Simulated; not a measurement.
## Charge state +3 of V_N-Cd_Al in AlN (P6_3mc)

Wanted: the geometry of V_N-Cd_Al at charge +3 in AlN (P6_3mc), and the states that it brings. We take a cell of 72 host atoms with 1 site emptied and Cd put on another atom's site.

Calculated with an electronic-structure code; plane-wave PAW DFT, r2SCAN; relaxation and single points of a defect supercell at fixed charge in a uniform background.

### Step 1. The starting structure

The cell holds 71 atoms: 35 Al, 35 N and 1 Cd. Its edges and angles: a = 9.320 Å, b = 9.320 Å, c = 9.956 Å, α = 90.0°, β = 90.0°, γ = 120.0°. It derives from AlN (space group P6_3mc). Nearest the centre at fractional (0.667, 0.500, 0.470): Cd57 at 0.94 Å, Al33 at 2.37 Å, N63 at 2.37 Å, Al26 at 2.39 Å, N66 at 2.39 Å, N58 at 2.39 Å, Al34 at 2.39 Å, N59 at 2.92 Å. The cell carries charge +3.

Coordinates:

```xyz
71
Lattice="9.3196 0.0000 0.0000 -4.6598 8.0710 0.0000 0.0000 0.0000 9.9565" Properties=species:S:1:pos:R:3 pbc="T T T"
Al    1.5533    0.8968    2.4852
Al    0.0000    1.7936    4.9743
N     1.5533    0.8968    4.3848
N     0.0000    1.7936    1.8957
Al    1.5533    0.8968    7.4634
Al    0.0000    1.7936    9.9525
N     1.5533    0.8968    9.3631
N     0.0000    1.7936    6.8739
Al    0.0000    3.5871    2.4852
Al   -1.5533    4.4839    4.9743
N     0.0000    3.5871    4.3848
N    -1.5533    4.4839    1.8957
Al    0.0000    3.5871    7.4634
Al   -1.5533    4.4839    9.9525
N     0.0000    3.5871    9.3631
N    -1.5533    4.4839    6.8739
Al   -1.5533    6.2774    2.4852
Al   -3.1065    7.1742    4.9743
N    -1.5533    6.2774    4.3848
N    -3.1065    7.1742    1.8957
Al   -1.5533    6.2774    7.4634
Al   -3.1065    7.1742    9.9525
N    -1.5533    6.2774    9.3631
N    -3.1065    7.1742    6.8739
Al    4.6598    0.8968    2.4852
Al    3.1065    1.7936    4.9743
N     4.6598    0.8968    4.3848
N     3.1065    1.7936    1.8957
Al    4.6598    0.8968    7.4634
Al    3.1065    1.7936    9.9525
N     4.6598    0.8968    9.3631
N     3.1065    1.7936    6.8739
Al    3.1065    3.5871    2.4852
Al    1.5533    4.4839    4.9743
N     1.5533    4.4839    1.8957
Al    3.1065    3.5871    7.4634
Al    1.5533    4.4839    9.9525
N     3.1065    3.5871    9.3631
N     1.5533    4.4839    6.8739
Al    1.5533    6.2774    2.4852
Al    0.0000    7.1742    4.9743
N     1.5533    6.2774    4.3848
N     0.0000    7.1742    1.8957
Al    1.5533    6.2774    7.4634
Al    0.0000    7.1742    9.9525
N     1.5533    6.2774    9.3631
N     0.0000    7.1742    6.8739
Al    7.7663    0.8968    2.4852
Al    6.2130    1.7936    4.9743
N     7.7663    0.8968    4.3848
N     6.2130    1.7936    1.8957
Al    7.7663    0.8968    7.4634
Al    6.2130    1.7936    9.9525
N     7.7663    0.8968    9.3631
N     6.2130    1.7936    6.8739
Al    6.2130    3.5871    2.4852
Cd    4.6598    4.4839    4.9743
N     6.2130    3.5871    4.3848
N     4.6598    4.4839    1.8957
Al    6.2130    3.5871    7.4634
Al    4.6598    4.4839    9.9525
N     6.2130    3.5871    9.3631
N     4.6598    4.4839    6.8739
Al    4.6598    6.2774    2.4852
Al    3.1065    7.1742    4.9743
N     4.6598    6.2774    4.3848
N     3.1065    7.1742    1.8957
Al    4.6598    6.2774    7.4634
Al    3.1065    7.1742    9.9525
N     4.6598    6.2774    9.3631
N     3.1065    7.1742    6.8739
```

The host's dielectric constants go in as inputs: (4.49, 4.49, 4.72) for the electrons alone, (8.15, 8.15, 9.65) with the ions, computed on the host (DFPT, PBEsol, on the r2SCAN cell), and a cell off the functional's own equilibrium shifts the ionic part.

The cell's shortest repeat is 9.3 Å.

The run is spin-polarised, with the moment locked to 1 μB.

### Step 2. Relaxing the atoms, r2SCAN

Each atom starts 0.05 Å or so off its site in a random direction: a symmetric start keeps its symmetry, and would miss off-centre moves and Jahn–Teller distortions. Forces are taken at one point at (¼, ¼, ¼). The cell holds 3 electrons fewer than the neutral one, with a uniform background that keeps it neutral on the whole. The electron count is odd, so at least one spin is unpaired; this run locks the moment at 1 μB.

File qp3_M1.relax/input.yaml:

```yaml
crystal:
  lattice:
    - [3.10652185, 3.0e-08, 0.0]
    - [-1.55326095, 2.69032682, 0.0]
    - [0.0, 0.0, 4.97823886]
  atoms:
    - { symbol: Al, position: [0.66666667, 0.33333333, 0.49920333] }
    - { symbol: Al, position: [0.33333333, 0.66666667, 0.99920333] }
    - { symbol: "N", position: [0.66666667, 0.33333333, 0.88079667] }
    - { symbol: "N", position: [0.33333333, 0.66666667, 0.38079667] }
  supercell: [3, 3, 2]
  defects: [{ vacancy: 34 }, { substitution: { at: 57, symbol: Cd } }]
total_charge: 3
basis:
  ecutwfc: 500
  xc_grid: 2
hamiltonian:
  xc: r2scan
  pseudopotentials: { kind: paw, paw: { folder: soft_1 } }
kpoints:
  mp_grid: { grid: [1, 1, 1], shift: [0.25, 0.25, 0.25] }
magnetization:
  spin_polarized: true
  initial_magnetization: 1
  spin_locking: { lock_magnetization: hard }
scf:
  occupations: { method: fixed }
  max_iter: 80
output:
  forces: true
  charged_corrections:
    epsilon: [4.49, 4.49, 4.72]
    static_epsilon: [8.15, 8.15, 9.65]
    defect_position: [0.666667, 0.5, 0.47]
relax:
  f_tol: 0.02
  max_steps: 80
  random_displacement: { amplitude: 0.05, seed: 4002 }
checkpoint:
  write: "../qp3_M1.relax.run"
  compress: false
  write_wavefunctions: true
  write_every: 100000
```

Run with:

```sh
$ dft run input.yaml --threads 8 --pin off --max-ram 15073MiB --backend cpu --events-out ev --progress --plain --runs-dir out
```

Numbers of over 12 decimals in the logs are rounded to 6 here.

Log:

```text
[... repeated set-up lines and file paths are left out, and long positions are rounded to six places ...]
Warning: This run holds its total moment fixed (magnetization.spin_locking.lock_magnetization: hard) and mixes its density by anderson or broyden (scf.mixing.algorithm, typed or taken by auto). [...]
Engine: dft, aarch64-unknown-linux-gnu
Pseudopotentials: kind: paw
Pseudopotential: Al, paw, valence charge 3, recommended cutoff 500 eV (meta_gga), soft_1/Al.paw
Pseudopotential: N, paw, valence charge 5, recommended cutoff 500 eV (meta_gga), soft_1/N.paw
Pseudopotential: Cd, paw, valence charge 20, recommended cutoff 500 eV (meta_gga), soft_1/Cd.paw
Functional definition: r2SCAN
  parameter k0 = 0.174
  parameter k1 = 0.065
  parameter a1 = 4.9479
  exchange = r2scan_x(k0 = k0, k1 = k1, a1 = a1)
  correlation = r2scan_c
Crystal: 71 atoms, lattice volume = 748.907 Å³
Basis set: ecut = 500 eV, 18913 PW (Γ), exchange–correlation on 144×144×150 points (8 copies of the dense FFT grid, shifted against one another)
Bands: 220, of which v1, the nominal top of the filled ones, is band 149 counted from 1 (148 counted from 0)
Symmetry: 1 space group operations
k-points: 1
Non-local potential: Al, projectors of the file, l = 0: 2, l = 1: 2, l = 2: 1
Non-local potential: N, projectors of the file, l = 0: 2, l = 1: 2, l = 2: 1
Non-local potential: Cd, projectors of the file, l = 0: 3, l = 1: 2, l = 2: 2, l = 3: 1
PAW form: soft (Blöchl's): semilocal exchange-correlation on the pseudo side does not see the compensation charge
PAW frozen core: Al, regenerated for the run's functional (the file was generated under x = pbe(κ = 0.804, μ = 0.219515), c = pbe(β = 0.066725))
PAW frozen core: N, regenerated for the run's functional (the file was generated under x = pbe(κ = 0.804, μ = 0.219515), c = pbe(β = 0.066725))
PAW frozen core: Cd, regenerated for the run's functional (the file was generated under x = pbe(κ = 0.804, μ = 0.219515), c = pbe(β = 0.066725))
PAW one-centre angular grid: Al, 302 points (default); XC on 160 Gauss nodes
PAW one-centre angular grid: N, 302 points (default); XC on 160 Gauss nodes
PAW one-centre angular grid: Cd, 590 points (default); XC on 160 Gauss nodes
Initial density: superposition of atomic densities (chi_scale 0.1, normalization cell, long waves kept (reshape's long-wave potential 0.60 eV rms))
Starting moments: Σ|m| = 1 μB on 71 of 71 sites
Initial wavefunctions: pseudopotential atomic-orbital guess
Functional: x = r2scan, c = r2scan; τ floored in thin density (d = 2e-4 eV/Å³)
SCF iter   1: F=—  HF=-40826.956892 eV  |F-HF|=—  |Δ(HF+E_count)|=         —  Δρ=7.25e-2 (↑7.25e-2 ↓7.16e-2)  dr2=2.00e2  dr2_τ=4.89e0  dr2_m=7.60e-2  M=1.000 μB ∫|m|=1.007 μB  β_m=1.20  ethr=3.10e-3  ⟨swp⟩=5.0  Hψ=1414  notcnv=0  defer=134
preconditioner: auto → Resta (q_TF=auto, 2.339 Å⁻¹)  ε∞=3.3  [insulator: Δε(μ)=0.051 eV  Ē_g=15.258 eV  n_scr=162 (ndim 8)  ℏωp=23.1 eV  f_vac=0.000  ε∞_Penn≈3.3]
spin=Collinear: Resta preconditioning applied to the charge; magnetization (m = ρ↑ − ρ↓) channel mixes plain (no charge-response kernel on spin).
SCF iter   2: F=—  HF=-40785.194632 eV  |F-HF|=—  |Δ(HF+E_count)|=    4.18e1  Δρ=3.63e-2 (↑3.63e-2 ↓3.60e-2)  dr2=5.33e1  dr2_τ=4.48e-1  dr2_m=4.74e-3  M=1.000 μB ∫|m|=1.156 μB  β_m=1.20  ethr=3.10e-3  ⟨swp⟩=3.0  Hψ=768  notcnv=0  defer=137  κ⁻¹=1.0e0(r=1)
SCF iter   3: F=—  HF=-40779.148236 eV  |F-HF|=—  |Δ(HF+E_count)|=    6.05e0  Δρ=2.15e-2 (↑1.93e-2 ↓2.15e-2)  dr2=1.11e1  dr2_τ=1.09e-1  dr2_m=1.22e-1  M=1.000 μB ∫|m|=1.326 μB  β_m=1.20  ethr=3.10e-3  ⟨swp⟩=3.5  Hψ=619  notcnv=0  defer=139  κ⁻¹=1.1e-1(r=2)
SCF iter   4: F=—  HF=-40779.135360 eV  |F-HF|=—  |Δ(HF+E_count)|=   1.29e-2  Δρ=1.48e-2 (↑1.46e-2 ↓1.48e-2)  dr2=4.43e0  dr2_τ=5.91e-2  dr2_m=2.99e-2  M=1.000 μB ∫|m|=1.216 μB  β_m=1.20  ethr=3.10e-3  ⟨swp⟩=2.0  Hψ=460  notcnv=0  defer=139  κ⁻¹=2.8e-2(r=3)
SCF iter   5: F=—  HF=-40779.521704 eV  |F-HF|=—  |Δ(HF+E_count)|=   3.86e-1  Δρ=9.05e-3 (↑9.05e-3 ↓9.02e-3)  dr2=1.37e0  dr2_τ=2.18e-2  dr2_m=9.81e-3  M=1.000 μB ∫|m|=1.354 μB  β_m=1.20  ethr=1.49e-3  ⟨swp⟩=2.5  Hψ=522  notcnv=0  defer=137  κ⁻¹=1.5e-2(r=4)
SCF iter   6: F=—  HF=-40779.648502 eV  |F-HF|=—  |Δ(HF+E_count)|=   1.27e-1  Δρ=4.82e-3 (↑4.82e-3 ↓4.64e-3)  dr2=3.97e-1  dr2_τ=6.23e-3  dr2_m=4.47e-3  M=1.000 μB ∫|m|=1.604 μB  β_m=1.20  ethr=4.60e-4  ⟨swp⟩=3.0  Hψ=596  notcnv=0  defer=139  κ⁻¹=2.9e-3(r=5)
SCF iter   7: F=—  HF=-40779.692397 eV  |F-HF|=—  |Δ(HF+E_count)|=   4.39e-2  Δρ=1.69e-3 (↑1.62e-3 ↓1.69e-3)  dr2=5.59e-2  dr2_τ=1.47e-3  dr2_m=2.14e-3  M=1.000 μB ∫|m|=1.800 μB  β_m=1.20  ethr=1.34e-4  ⟨swp⟩=2.0  Hψ=414  notcnv=0  defer=139  κ⁻¹=1.0e-3(r=6)
SCF iter   8: F=—  HF=-40779.709812 eV  |F-HF|=—  |Δ(HF+E_count)|=   1.74e-2  Δρ=9.33e-4 (↑9.33e-4 ↓7.49e-4)  dr2=1.03e-2  dr2_τ=2.56e-4  dr2_m=1.90e-3  M=1.000 μB ∫|m|=1.991 μB  β_m=1.20  ethr=1.88e-5  ⟨swp⟩=2.5  Hψ=598  notcnv=0  defer=139  κ⁻¹=5.7e-5(r=7)
SCF iter   9: F=—  HF=-40779.717268 eV  |F-HF|=—  |Δ(HF+E_count)|=   7.46e-3  Δρ=7.43e-4 (↑7.43e-4 ↓5.90e-4)  dr2=6.29e-3  dr2_τ=1.55e-4  dr2_m=1.43e-3  M=1.000 μB ∫|m|=2.155 μB  β_m=1.20  ethr=3.45e-6  ⟨swp⟩=2.5  Hψ=600  notcnv=0  defer=139  κ⁻¹=1.2e-5(r=8)
SCF iter  10: F=—  HF=-40779.723064 eV  |F-HF|=—  |Δ(HF+E_count)|=   5.80e-3  Δρ=4.73e-4 (↑4.36e-4 ↓4.73e-4)  dr2=3.52e-3  dr2_τ=5.19e-5  dr2_m=4.97e-4  M=1.000 μB ∫|m|=2.276 μB  β_m=1.20  ethr=2.12e-6  ⟨swp⟩=2.5  Hψ=736  notcnv=0  defer=139  κ⁻¹=8.9e-6(r=8)
SCF iter  11: F=—  HF=-40779.728900 eV  |F-HF|=—  |Δ(HF+E_count)|=   5.84e-3  Δρ=2.85e-4 (↑2.39e-4 ↓2.85e-4)  dr2=1.15e-3  dr2_τ=1.27e-5  dr2_m=9.05e-5  M=1.000 μB ∫|m|=2.322 μB  β_m=1.20  ethr=1.18e-6  ⟨swp⟩=2.0  Hψ=601  notcnv=0  defer=139  κ⁻¹=2.0e-5(r=8)
SCF iter  12: F=—  HF=-40779.731982 eV  |F-HF|=—  |Δ(HF+E_count)|=   3.08e-3  Δρ=1.68e-4 (↑1.50e-4 ↓1.68e-4)  dr2=5.57e-4  dr2_τ=4.96e-6  dr2_m=1.97e-5  M=1.000 μB ∫|m|=2.356 μB  β_m=1.20  ethr=3.86e-7  ⟨swp⟩=2.0  Hψ=681  notcnv=0  defer=139  κ⁻¹=3.9e-5(r=8)
SCF iter  13: F=—  HF=-40779.732907 eV  |F-HF|=—  |Δ(HF+E_count)|=   9.24e-4  Δρ=1.24e-4 (↑1.24e-4 ↓8.51e-5)  dr2=2.05e-4  dr2_τ=3.08e-6  dr2_m=2.34e-5  M=1.000 μB ∫|m|=2.354 μB  β_m=1.20  ethr=1.88e-7  ⟨swp⟩=2.0  Hψ=604  notcnv=0  defer=139  κ⁻¹=1.1e-4(r=8)
SCF iter  14: F=—  HF=-40779.733071 eV  |F-HF|=—  |Δ(HF+E_count)|=   1.64e-4  Δρ=8.49e-5 (↑8.49e-5 ↓5.85e-5)  dr2=9.45e-5  dr2_τ=1.36e-6  dr2_m=1.28e-5  M=1.000 μB ∫|m|=2.372 μB  β_m=1.20  ethr=6.89e-8  ⟨swp⟩=2.0  Hψ=601  notcnv=0  defer=139  κ⁻¹=2.4e-4(r=8)
[...]
SCF iter   3: F=—  HF=-40785.186263 eV  |F-HF|=—  |Δ(HF+E_count)|=   3.00e-5  Δρ=4.58e-5 (↑4.58e-5 ↓4.23e-5)  dr2=4.89e-5  dr2_τ=7.91e-7  dr2_m=1.34e-6  M=1.000 μB ∫|m|=1.202 μB  β_m=1.20  ethr=8.29e-8  ⟨swp⟩=2.0  Hψ=551  notcnv=0  defer=132  κ⁻¹=3.0e-1(r=2)
SCF iter   4: F=—  HF=-40785.185775 eV  |F-HF|=—  |Δ(HF+E_count)|=   4.88e-4  Δρ=2.94e-5 (↑2.65e-5 ↓2.94e-5)  dr2=2.15e-5  dr2_τ=1.51e-7  dr2_m=4.43e-7  M=1.000 μB ∫|m|=1.202 μB  β_m=1.20  ethr=1.65e-8  ⟨swp⟩=2.5  Hψ=588  notcnv=0  defer=132  κ⁻¹=1.8e-2(r=3)
SCF iter   5: F=—  HF=-40785.185774 eV  |F-HF|=—  |Δ(HF+E_count)|=   3.11e-7  Δρ=1.55e-5 (↑1.12e-5 ↓1.55e-5)  dr2=3.89e-6  dr2_τ=7.35e-8  dr2_m=3.73e-7  M=1.000 μB ∫|m|=1.202 μB  β_m=1.20  ethr=7.23e-9  ⟨swp⟩=2.0  Hψ=591  notcnv=0  defer=132  κ⁻¹=3.5e-3(r=4)
SCF iter   6: F=—  HF=-40785.185775 eV  |F-HF|=—  |Δ(HF+E_count)|=   5.46e-7  Δρ=6.35e-6 (↑5.84e-6 ↓6.35e-6)  dr2=8.55e-7  dr2_τ=7.46e-9  dr2_m=2.04e-8  M=1.000 μB ∫|m|=1.202 μB  β_m=1.20  ethr=1.31e-9  ⟨swp⟩=2.0  Hψ=590  notcnv=0  defer=132  κ⁻¹=5.6e-4(r=5)
SCF iter   7: F=—  HF=-40785.185775 eV  |F-HF|=—  |Δ(HF+E_count)|=   1.32e-7  Δρ=2.86e-6 (↑2.64e-6 ↓2.86e-6)  dr2=1.57e-7  dr2_τ=1.65e-9  dr2_m=5.70e-9  M=1.000 μB ∫|m|=1.202 μB  β_m=1.20  ethr=2.88e-10  ⟨swp⟩=2.0  Hψ=584  notcnv=0  defer=132  κ⁻¹=2.1e-4(r=6)
SCF iter   8: F=—  HF=-40785.185775 eV  |F-HF|=—  |Δ(HF+E_count)|=   4.40e-8  Δρ=1.21e-6 (↑1.03e-6 ↓1.21e-6)  dr2=2.62e-8  dr2_τ=3.02e-10  dr2_m=6.95e-10  M=1.000 μB ∫|m|=1.202 μB  β_m=1.20  ethr=3.37e-11  ⟨swp⟩=3.0  Hψ=996  notcnv=0  κ⁻¹=4.8e-5(r=7)
SCF iter   9: F=-40785.185775 eV  HF=-40785.185775 eV  |F-HF|=3.25e-9  |Δ(HF+E_count)|=   9.42e-9  Δρ=5.19e-7 (↑5.19e-7 ↓5.10e-7)  dr2=5.50e-9  dr2_τ=5.30e-11  dr2_m=4.35e-11  M=1.000 μB ∫|m|=1.202 μB  ethr=8.83e-12  ⟨swp⟩=3.0  Hψ=750  notcnv=0
SCF 8 converged in 9 iterations: F = -40785.185775 eV  dr2 = 5.50e-9
relax step   8: F+E_penalty+E_count = -40785.18577520 eV  Δ(F+E_penalty+E_count) = -4.044e-4 eV  max|allowed force component| = 1.011e-2 eV/Å  Δτ_max = 0.0031 Å  (9 SCF iters, accepted)
NSCF: frozen V_eff on 1 k-points
the band table was solved once a step of the walk had ended and its energy, with any forces and stress, was formed, with the checks that follow a solve (2388 applications of the Hamiltonian). They found nothing against the state; [...]
iter 1 solved again at ethr=1.85e-12 eV; its pass at ethr=3.10e-3 eV (dr2=5.49e-9 eV) is discarded
SCF iter   1: F=—  HF=-40785.185775 eV  |F-HF|=—  |Δ(HF+E_count)|=         —  Δρ=5.18e-7 (↑5.18e-7 ↓5.09e-7)  dr2=5.47e-9  dr2_τ=5.29e-11  dr2_m=4.33e-11  M=1.000 μB ∫|m|=1.202 μB  β_m=1.20  ethr=1.85e-12  ⟨swp⟩=3.0  Hψ=1510  notcnv=0
SCF iter   2: F=-40785.185775 eV  HF=-40785.185775 eV  |F-HF|=2.05e-9  |Δ(HF+E_count)|=   1.72e-9  Δρ=3.81e-7 (↑3.77e-7 ↓3.81e-7)  dr2=3.15e-9  dr2_τ=2.54e-11  dr2_m=2.64e-12  M=1.000 μB ∫|m|=1.202 μB  ethr=1.84e-12  ⟨swp⟩=2.0  Hψ=745  notcnv=0
SCF 9 converged in 2 iterations: F = -40785.185775 eV  dr2 = 3.15e-9
NSCF: frozen V_eff on 1 k-points
the band table was solved once a step of the walk had ended and its energy, with any forces and stress, was formed, with the checks that follow a solve (1542 applications of the Hamiltonian). They found nothing against the state; [...]
SCF converged after 2 iterations
Stability not checked: this state was not tested for a lower state beside it, because the mixer in use, unlike msr1, does not test its closes by its own steps (another_mixer; see scf.mixing.algorithm and scf.lower_state_search)
Magnetization: 1.0000 μB (149.0000 up, 148.0000 down)
Absolute magnetization: 1.2076 μB (∫|ρ↑−ρ↓|, with the PAW one-centre terms)
Spin contamination: 0.0086 ħ² per cell (⟨S²⟩ above its minimum at these occupations)
Per-site moments (μB) at R_I (Å): [(-1.4818295218761517e-5, 0.771618), (-3.8077805074595464e-5, 0.773920), (0.00635147, 0.742764), [... 68 left out ...]
Free energy (F): -40785.185775 eV
Harris-Foulkes:  -40785.185775 eV  (|F-HF|=2.05e-9)
Internal energy: -40785.185775 eV  (E = F + TS)
E sigma→0 (E₀):  -40785.185775 eV
Fermi energy:    7.033725 (↑ 6.893293, ↓ 7.033725) eV
--- Per-component energies (eV) ---
  E_band       = -108.960518
  E_kinetic    = 5927.796587
  E_local      = -12114.170368  (includes V_loc(G=0)·N_el)
  E_nonlocal   = 1647.319412
  E_hartree    = 4969.339383
  E_xc         = -3492.473234
  E_vxc        = -4305.597639  (∫ρ·V_xc dr)
  E_paw        = -25293.011013  (= ΣΔE_a)
  E_vpaw       = -1436.221125  (= ΣTr[D̂ρ^β])
  E_aug_tail   = 0.000360  (compensation charges beyond the density's cutoff)
  E_vtau       = 233.233350  (kinetic-family band-sum trace: ∫τ·v_τ [+ j·A + Jᵃ·Aᵃ] dr)
  E_ewald      = -12426.283586
  E_core_change = -3.703316  (= ΣΔE_core)
  E_smearing   = -0.000000  (= −TS)
  E_closure    = -0.000000  (closes the sum)
  E_deformation_potential = 51.899978  (in the stress; not in F)
  Σ components = -40785.185775   (vs F -40785.185775, Δ=0.00e0)
--- Forces (eV/Å), atoms counted from 1 ---
  atom   1  Al     0.00042194     0.00155042    -0.00176787
  atom   2  Al    -0.00315930     0.00034367     0.00021668
  [... 23 atoms left out ...]
  atom  26  Al     0.00459088     0.00120498     0.00176182
  [... 6 atoms left out ...]
  atom  33  Al     0.00106843     0.00327699    -0.00970457
  atom  34  Al     0.00373481     0.00289511     0.00068431
  [... 1 atom left out ...]
  atom  36  Al     0.00655040     0.00433871    -0.00507500
  [... 20 atoms left out ...]
  atom  57  Cd     0.00190852    -0.00786838     0.00367843
  atom  58  N      0.00040076     0.00201656    -0.00605257
  atom  59  N     -0.00123377     0.00163052     0.00423261
  [... 3 atoms left out ...]
  atom  63  N     -0.00840913     0.00031415    -0.00711630
  atom  64  Al    -0.00044244    -0.00169556    -0.00449540
  [... 1 atom left out ...]
  atom  66  N     -0.00329099     0.00727947    -0.00200272
  [... 5 atoms left out ...]
  max |Σ_I F_I| component: 2.93e-2 eV/Å
--- Charged-cell corrections in eV (Makov–Payne, q = +3.000 e, ε = [8.150, 8.150, 9.650]) ---
  F (periodic)     = -40785.185775  (uncorrected; the corrections below are reported, never added to it)
  E_corr1          = +2.364997  (monopole, q²α_M/2ε̄L, of the cell on which ε is isotropic)
  F Makov-Payne    = -40782.820778  (F + E_corr1; no measured alignment; for a localised charge, not one spread in a band: unchecked)
  no potential alignment in this run, which stands beside a crystal: run the host's input off dft write-host-input, and read the two finished runs by dft place-levels (neither reads a slab, a wire or a sheet, whose cell leaves a vacuum)
--- Band table (eV) ---
  k-point 0 ↑: bands = ["-97.0757", "-57.3296", "-57.2049", "-57.1509", [... 212 left out ...] "17.9384", "17.9778", "18.0677", "18.1405"]
  k-point 0 ↓: bands = ["-97.0151", "-57.2961", "-57.1266", "-57.0878", [... 212 left out ...] "17.9507", "17.9910", "18.0851", "18.1656"]
--- Relaxed structure (8 steps of the walk, 8 accepted, 0 SCFs on fresh bases) ---
  F+E_penalty+E_count = -40785.18577520 eV   max|allowed force component| = 1.011e-2 eV/Å
  atoms:
    - { symbol: Al, position: [0.222444, 0.111584, 0.248923] }
    - { symbol: Al, position: [0.110103, 0.221365, 0.500849] }
    [... 23 atoms left out ...]
    - { symbol: Al, position: [0.424042, 0.179164, 0.514681] }
    [... 6 atoms left out ...]
    - { symbol: Al, position: [0.556421, 0.444342, 0.183062] }
    - { symbol: Al, position: [0.424177, 0.577277, 0.514570] }
    [... 1 atom left out ...]
    - { symbol: Al, position: [0.551554, 0.442167, 0.762025] }
    [... 20 atoms left out ...]
    - { symbol: Cd, position: [0.770147, 0.551189, 0.495259] }
    - { symbol: N, position: [0.895790, 0.428601, 0.433475] }
    - { symbol: N, position: [0.782701, 0.557203, 0.190577] }
    [... 3 atoms left out ...]
    - { symbol: N, position: [0.776494, 0.554690, 0.716225] }
    - { symbol: Al, position: [0.890547, 0.782212, 0.244751] }
    [... 1 atom left out ...]
    - { symbol: N, position: [0.895863, 0.800710, 0.433464] }
    [... 5 atoms left out ...]
```

Wall time 1.9 min (8 threads of Arm Neoverse V2, shared host); peak memory 2.8 GiB.

Relaxation path:

```
step  energy less that of the first step (eV)  largest force component (eV/Å)
   1                                   0.0000                          6.9764
   2                                  -3.4454                          2.2518
   3                                  -5.1737                          0.8354
   4                                  -5.3953                          0.4658
   5                                  -5.4168                          0.4103
   6                                  -5.4495                          0.0833
   7                                  -5.4522                          0.0294
   8                                  -5.4526                          0.0101
```

The atoms that moved most (Å, from the sites as typed, ahead of the random displacement, the mean shift of all atoms taken out):

```
atom      dx      dy      dz  length
Al33   0.007   0.002  -0.664   0.664
Al26   0.009  -0.344   0.149   0.375
Al34  -0.292   0.178   0.148   0.373
 N63  -0.010  -0.004   0.256   0.256
 N66  -0.044   0.188  -0.070   0.206
 N58   0.136  -0.125  -0.070   0.198
 N38  -0.010  -0.003   0.172   0.172
Al36  -0.029  -0.015   0.122   0.127
```

The largest force component ends at 0.0101 eV/Å, within the tolerance of 0.02 eV/Å. The energy fell by 5.45 eV, counted from the randomly displaced start.

The atoms nearest to the centre after the run:

```
atom  distance (Å)
Cd57         0.872
 N58         2.560
 N66         2.562
 N63         2.607
Al34         2.730
Al26         2.737
 N59         2.935
Al33         2.992
```

[end of part 1 of 2]

[Logs are printed without paths, hosts, clocks, repeated set-up lines and the standing remarks that a program may print on its own settings, such as how far it seeks lower states.]

[Hosts, paths, dates, database ids (printed as entryN), source tags and the programs' standing remarks are cut or masked in the printed files.]

[A defect's name tells the site on which it was built; relaxed atoms can leave that site.]

[For some hosts the program warned that the k-mesh of the response run may be too coarse for force constants and the static dielectric constant; such warnings are not shown here.]
